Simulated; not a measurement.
**Re: convergence and level of theory in optics**

Aim: to see which settings the spectrum of Re depends on, and what each costs.

Main program and level: unnamed code; DFT, PBE, plane-wave PAW, default files, scalar-relativistic, independent-particle optical response without local fields.

Most raw output is cut from this account.

## Step 1: The starting structure

It takes space group P6_3/mmc (No. 194, hexagonal). Conventional cell: a = 2.761 Å, b = 2.761 Å, c = 4.458 Å, α = 90.00°, β = 90.00°, γ = 120.00°. Nearest to Re lie 12 Re at 2.74 to 2.76 Å.

Coordinates:

```cif
data_structure
_symmetry_space_group_name_H-M 'P 1'
_symmetry_Int_Tables_number 1
_cell_length_a 2.7608
_cell_length_b 2.7608
_cell_length_c 4.4582
_cell_angle_alpha 90.000
_cell_angle_beta 90.000
_cell_angle_gamma 120.000
_cell_volume 29.43
loop_
_atom_site_label
_atom_site_type_symbol
_atom_site_fract_x
_atom_site_fract_y
_atom_site_fract_z
_atom_site_occupancy
Re1 Re 0.66667 0.33333 0.75000 1
Re2 Re 0.33333 0.66667 0.25000 1
```

## Step 2: Spectrum

The spectrum is a sum over vertical transitions between filled and empty bands at the fixed density, so many empty bands are needed.

The input, input.yaml:

```yaml
crystal:
  lattice:
    - [2.7608, 0.0, 0.0]
    - [-1.3804, 2.3909229348, 0.0]
    - [0.0, 0.0, 4.4582]
  atoms:
    - { symbol: Re, position: [0.6666666667, 0.3333333333, 0.75] }
    - { symbol: Re, position: [0.3333333333, 0.6666666667, 0.25] }
kpoints:
  mp_grid: { grid: [12, 12, 7] }
scf:
  occupations: { method: fermi_dirac, width: 0.05 }
hamiltonian:
  xc: pbe
  pseudopotentials: { kind: paw }
output:
  optics:
    e_range: [0, 20]
    de: 0.05
    sigma: 0.1
    drude_damping: 0.03
    nscf_kmesh: { grid: [15, 15, 8] }
    bands: { spectra_wanted_up_to: 20 }
```

Launch:

```
$ dft run input.yaml --threads 4 --pin off --max-ram 8192MiB --backend cpu --events-out ev --progress --plain --runs-dir out
```

Run time: 70 s. Hardware: 4 threads of Intel Xeon Platinum 8488C (Sapphire Rapids), shared host; peak memory 1.2 GiB.

Numbers from this step:

```
main peak of the optical conductivity above 1 eV, first axis : 4.443 eV
Drude plasma energy, first axis                              : 6.999 eV
bands summed                                                 : 36
spectra valid up to                                          : 31.94 eV
program's estimate of the k-sum error in Im epsilon          : 0.11 %
electrons in the f-sum                                       : 25.84
```

The Im ε has structure finer than the step of the table below, so its rows give means over 0.5 eV, whole bins alone (the curve runs from 0.3 to 20 eV). Peaks (eV: height): E ∥ x or y 2.60: 36.4, 3.10: 32.9, 4.40: 33.7; E ∥ z 3.10: 25.9, 5.35: 23.7.

The Im ε by photon energy; means over each step:

```csv
photon energy (eV),E ∥ x or y,E ∥ z
1.0,33.7,32.2
1.5,23.9,24.7
2.0,24.3,25.4
2.5,31.8,22.2
3.0,29.3,22.0
3.5,23.5,18.1
4.0,26.2,19.0
4.5,30.5,19.8
5.0,18.1,19.9
5.5,12.8,19.3
6.0,10.2,10.2
6.5,8.72,7.46
7.0,6.25,6.13
7.5,4.39,4.88
8.0,3.39,3.49
8.5,3.20,3.65
9.0,3.14,4.37
9.5,2.44,4.20
10.0,3.42,4.93
10.5,4.92,4.09
11.0,4.31,3.57
11.5,3.51,4.02
12.0,3.40,3.27
12.5,2.90,3.09
13.0,2.82,3.08
13.5,2.66,2.87
14.0,2.33,3.56
14.5,2.71,3.80
15.0,3.57,4.17
15.5,4.72,4.21
16.0,4.72,3.97
16.5,4.78,3.63
17.0,4.43,3.69
17.5,3.36,3.49
18.0,2.88,3.10
18.5,2.27,2.01
19.0,1.94,1.69
19.5,1.27,1.58
```

## Step 3: Functional LDA

Another local or semilocal functional on the same cell shows how much of the result is the choice of functional.

This step: DFT, LDA, plane-wave PAW, default files, scalar-relativistic, independent-particle optical response without local fields.

input.yaml, as its differences from that of step 2:

```diff
@@ -13,3 +13,3 @@
 hamiltonian:
-  xc: pbe
+  xc: lda
   pseudopotentials: { kind: paw }
```

Elapsed: 69 s, on 4 threads; peak memory 1.2 GiB; 4.5 min of CPU time.

Numbers from this step:

| Quantity | Value |
| --- | --- |
| main peak of the optical conductivity above 1 eV, first axis | 4.423 eV |
| Drude plasma energy, first axis | 7.109 eV |
| spectra valid up to | 32.02 eV |

The Im ε, E ∥ x or y has structure finer than the step of the table below, so its rows give means over 1 eV, whole bins alone (the curve runs from 0.3 to 20 eV). Peaks (eV: height): base run 2.6: 36.4, 3.1: 32.9, 4.4: 33.7; functional LDA 2.6: 36.8, 3.1: 32.7, 4.4: 33.9.

The runs together, line E ∥ x or y. Table of Im ε, E ∥ x or y by photon energy; means over each step:

```csv
photon energy (eV),base run,functional LDA
1,39.8,41.9
2,25.3,25.7
3,29.5,29.7
4,26.8,27.3
5,19.5,19.0
6,10.4,10.2
7,6.38,6.23
8,3.51,3.51
9,3.01,3.04
10,3.50,3.67
11,4.31,4.20
12,3.30,3.24
13,2.84,2.78
14,2.42,2.32
15,3.72,3.27
16,4.70,4.62
17,4.29,4.38
18,2.82,2.92
19,1.88,1.95
```

The conductivity's main peak above 1 eV goes from 4.44 to 4.42 eV and the Drude plasma energy along the first axis goes from 7.00 to 7.11 eV, at about the same cost.

## Step 4: Functional r2SCAN

r2SCAN is a meta-GGA; through the kinetic-energy density it tends to open gaps somewhat over a GGA.

This step: DFT, r2SCAN, plane-wave PAW, default files, scalar-relativistic, independent-particle optical response without local fields.

input.yaml, as its differences from that of step 3:

```diff
@@ -13,3 +13,3 @@
 hamiltonian:
-  xc: lda
+  xc: r2scan
   pseudopotentials: { kind: paw }
```

Wall time 76 s (4 threads); peak memory 1.3 GiB; 5 min of CPU time.

This step gave:

- main peak of the optical conductivity above 1 eV, first axis: 4.640 eV
- Drude plasma energy, first axis: 6.993 eV
- spectra valid up to: 33.34 eV
- program's estimate of the k-sum error in Im epsilon: 0.13 %
- electrons in the f-sum: 26.87

The Im ε, E ∥ x or y has structure finer than the step of the table below, so its rows give means over 0.5 eV, whole bins alone (the curve runs from 0.3 to 20 eV). Peaks (eV: height): base run 2.60: 36.4, 3.10: 32.9, 4.40: 33.7; functional r2SCAN 2.75: 34.5, 3.25: 31.7, 4.60: 32.5.

The runs together, line E ∥ x or y. Im ε, E ∥ x or y against photon energy; means over each step:

```csv
photon energy (eV),base run,functional r2SCAN
1.0,33.7,32.4
1.5,23.9,22.6
2.0,24.3,22.4
2.5,31.8,28.3
3.0,29.3,28.2
3.5,23.5,25.1
4.0,26.2,21.9
4.5,30.5,30.3
5.0,18.1,22.4
5.5,12.8,14.2
6.0,10.2,11.0
6.5,8.72,9.21
7.0,6.25,7.63
7.5,4.39,5.19
8.0,3.39,3.87
8.5,3.20,3.04
9.0,3.14,2.90
9.5,2.44,2.89
10.0,3.42,2.26
10.5,4.92,2.97
11.0,4.31,4.53
11.5,3.51,4.36
12.0,3.40,3.38
12.5,2.90,3.30
13.0,2.82,2.84
13.5,2.66,2.75
14.0,2.33,2.74
14.5,2.71,2.31
15.0,3.57,2.64
15.5,4.72,3.36
16.0,4.72,4.60
16.5,4.78,4.55
17.0,4.43,4.72
17.5,3.36,4.64
18.0,2.88,3.65
18.5,2.27,3.06
19.0,1.94,2.43
19.5,1.27,2.15
```

The conductivity's main peak above 1 eV goes from 4.44 to 4.64 eV and the Drude plasma energy along the first axis hardly moves (6.999 to 6.993 eV), at about the same cost.

## Step 5: Spin-orbit coupling

Spin-orbit coupling splits p, d and f bands, most on heavy atoms, and doubles the states to solve for.

This step: DFT, PBE, plane-wave PAW, default files, with spin-orbit coupling, independent-particle optical response without local fields.

input.yaml, as its differences from that of step 4:

```diff
@@ -13,4 +13,7 @@
 hamiltonian:
-  xc: r2scan
-  pseudopotentials: { kind: paw }
+  xc: pbe
+  pseudopotentials: { kind: paw_fr }
+magnetization:
+  noncollinear: true
+  spin_orbit: true
 output:
```

Run time: 9.6 min. Hardware: 4 threads; peak memory 2.5 GiB; 38 min of CPU time.

This step gave:

| Item | Value |
| --- | --- |
| main peak of the optical conductivity above 1 eV, first axis | 4.558 eV |
| Drude plasma energy, first axis | 6.084 eV |
| bands summed | 72 |
| spectra valid up to | 31.77 eV |
| program's estimate of the k-sum error in Im epsilon | 0.09 % |
| electrons in the f-sum | 25.84 |

The Im ε, E ∥ x or y has structure finer than the step of the table below, so its rows give means over 0.5 eV, whole bins alone (the curve runs from 0.3 to 20 eV). Peaks (eV: height): base run 2.60: 36.4, 3.10: 32.9, 4.40: 33.7; spin-orbit coupling 2.60: 36.8, 3.10: 31.8, 4.50: 30.4.

The runs together, line E ∥ x or y. The Im ε, E ∥ x or y by photon energy; means over each step:

```csv
photon energy (eV),base run,spin-orbit coupling
1.0,33.7,39.6
1.5,23.9,25.4
2.0,24.3,23.4
2.5,31.8,32.0
3.0,29.3,28.7
3.5,23.5,23.6
4.0,26.2,23.4
4.5,30.5,29.1
5.0,18.1,20.1
5.5,12.8,13.9
6.0,10.2,10.9
6.5,8.72,9.21
7.0,6.25,6.65
7.5,4.39,4.67
8.0,3.39,3.51
8.5,3.20,3.15
9.0,3.14,3.25
9.5,2.44,2.58
10.0,3.42,3.41
10.5,4.92,4.70
11.0,4.31,4.31
11.5,3.51,3.80
12.0,3.40,3.52
12.5,2.90,2.88
13.0,2.82,2.84
13.5,2.66,2.77
14.0,2.33,2.40
14.5,2.71,2.99
15.0,3.57,3.64
15.5,4.72,4.40
16.0,4.72,4.65
16.5,4.78,4.75
17.0,4.43,3.98
17.5,3.36,3.31
18.0,2.88,2.80
18.5,2.27,2.28
19.0,1.94,1.93
19.5,1.27,1.34
```

The conductivity's main peak above 1 eV goes from 4.44 to 4.56 eV and the Drude plasma energy along the first axis goes from 7.00 to 6.08 eV, at 8.3 times the base run's time.

## Step 6: Runs side by side

Times are for 4 threads of Intel Xeon Platinum 8488C (Sapphire Rapids), shared host. Results by setting:

```csv
no.,run,"Drude plasma energy, first axis (eV)","main peak of the optical conductivity above 1 eV, first axis (eV)",time,memory (GiB)
1,spectrum,6.999,4.443,70 s,1.2
2,functional LDA,7.109,4.423,69 s,1.2
3,functional r2SCAN,6.993,4.640,76 s,1.3
4,spin-orbit coupling,6.084,4.558,9.6 min,2.5
```

## Step 7: Results

```yaml
main_peak_of_the_optical_conductivity_above_1_ev_first_axis: 4.44 eV
drude_plasma_energy_first_axis: 7.00 eV
```

**Reading.** The Drude plasma energy along the first axis moves most in “spin-orbit coupling” (-13 %) and “functional LDA” (+2 %). It changes by under 1 % in “functional r2SCAN”. Along x the bare Drude plasma energy is 7.0 eV; Re ε first rises through zero at 1.57 eV, far lower, because interband transitions screen the carriers. Im ε is 23 there, so the loss peak at that energy is weak. Across the runs of step 6 the Drude plasma energy, first axis runs from 6.08 eV (spin-orbit coupling) to 7.11 eV (functional LDA), while the wall time spans a factor of 8.3. In the base run ε includes the program's bounded estimate of what the bands above those summed add. The carriers' damping of 0.03 eV is typed, not computed; at 0.8 eV the carriers give 7 % of Im ε along the first axis; the rest comes from the sum over bands, which at low energy also holds close bands and the noise of the mesh. Spin-orbit coupling is left out of the base run although heavy atoms are present. The Fermi-Dirac width of 0.05 eV acts as an electron temperature of 580 K in the carriers' term.

[Logs are printed without paths, hosts, clocks, repeated set-up lines and the standing remarks that a program may print on its own settings, such as how far it seeks lower states.]

[Hosts, paths, dates, database ids (printed as entryN), source tags and the programs' standing remarks are cut or masked in the printed files.]
